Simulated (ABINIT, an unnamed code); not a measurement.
## Mo: vibrational entropy S against temperature, fitted and tested on a withheld row

System: Mo, 1 Mo in the cell, space group Im-3m. Cell as run: a = 2.738, b = 2.738, c = 2.738 Å, angles 109.5, 109.5, 109.5°, 1 atoms.

Method: DFT PBE, scalar-relativistic, plane waves, PseudoDojo norm-conserving pseudopotentials (ABINIT 10.8.3). Settings shared by all rows: cutoff 36 Ha, 12×12×12 k-mesh, nonlocal form Legendre, Gaussian occupations, smearing width 0.01 Ha, 6×6×6 q-mesh, DOS mesh 20×20×20. The base run prints -0.57 GPa, mostly the error of a finite basis; the relaxation, with a smoothed and higher cutoff, had brought the cell to rest. λ is 0.40 by tetrahedra on the dense mesh and 0.44 by the unnamed code's sums without a broadening; neither is converged in the meshes. These are harmonic frequencies at zero temperature: anharmonic shifts and linewidths and thermal expansion are left out. The cutoff lies under the value recommended for these files.

Harmonic thermodynamic functions per atom, summed over the density of states scaled to three modes an atom; melting is ignored.

The table, with one value held back:

| temperature (K) | vibrational entropy S (J/mol-atom/K) |
| --- | --- |
| 0 | 0.00 |
| 50 | 1.25 |
| 100 | 7.20 |
| 200 | 19.67 |
| 300 | 28.72 |
| 400 | 35.51 |
| 500 | ? |
| 600 | 45.35 |
| 700 | 49.13 |
| 800 | 52.42 |
| 900 | 55.33 |
| 1000 | 57.94 |

Q: What vibrational entropy S should the row at temperature = 500 K hold? Fit a suitable law to the other rows.

**Law.** At high temperature the harmonic entropy is S = 3R [ln(T/θ₀) + 1] + b/T², with kθ₀ the geometric mean of ħω, so S − 3R ln T is a straight line in 1/T² (3R = 24.943 J/(mol K), T in K). Only rows from 300 K up are used. In symbols, S − 3R ln T = c0 + c1 (10⁴/T²), with vibrational entropy S in J/mol-atom/K.

**Fit.** Least squares on 7 rows: the means are 0.0371096 for 10⁴/T² and -114.143 for S − 3R ln T; the sums about the means are Sxx = 0.00829651 and Sxy = 0.0665326. So c1 = Sxy/Sxx = 8.0193 and c0 = -114.143 − c1 × 0.0371096 = -114.441.

```
temperature (K)    10⁴/T²  S − 3R ln T  computed     fit  computed − fit
            300   0.11111    -113.5517     28.72  28.722          -0.002
            400    0.0625    -113.9375     35.51  35.508           0.002
            600  0.027778    -114.2112     45.35  45.343           0.007
            700  0.020408    -114.2762     49.13  49.129           0.001
            800  0.015625    -114.3169     52.42  52.421          -0.001
            900  0.012346    -114.3449     55.33  55.333          -0.003
           1000      0.01    -114.3629     57.94  57.942          -0.002
```

The intercept is 3R (1 − ln θ₀), so θ₀ = exp(1 − c0/3R) = 267 K, or 186 cm⁻¹.

**Prediction.** At temperature = 500 K, 10⁴/T² = 0.04, the fit gives S − 3R ln T = -114.1202, so the law predicts 40.893 J/mol-atom/K. The computed value is 40.90 J/mol-atom/K, within one unit of its last digit of the prediction. The row lies between fitted rows, so this is an interpolation.

Wall times in the study that this comes from, which may hold more runs than are used here (ABINIT, PBE, Mo, 1 atom, k-mesh 12×12×12, cutoff 36 Ha), on shared hosts:

| run | q-mesh | hardware | wall time |
| --- | --- | --- | --- |
| single point | – | 16 MPI ranks of Arm Neoverse V2 | 3.5 s |
| phonons by linear response | 6×6×6 | 16 MPI ranks of Arm Neoverse V2 | 18 min |
| phonon density of states | 6×6×6 | 1 thread of Arm Neoverse V2 | 0.69 s |

Each time is that of one step. Some steps read the files of earlier runs, which need not all be listed here.

[Host names and launcher messages were left out of these logs when they were recorded.]

[Logs are printed without paths, hosts, clocks, repeated set-up lines and the standing remarks that a program may print on its own settings, such as how far it seeks lower states.]

[Hosts, paths, dates, database ids (printed as entryN), source tags and the programs' standing remarks are cut or masked in the printed files.]
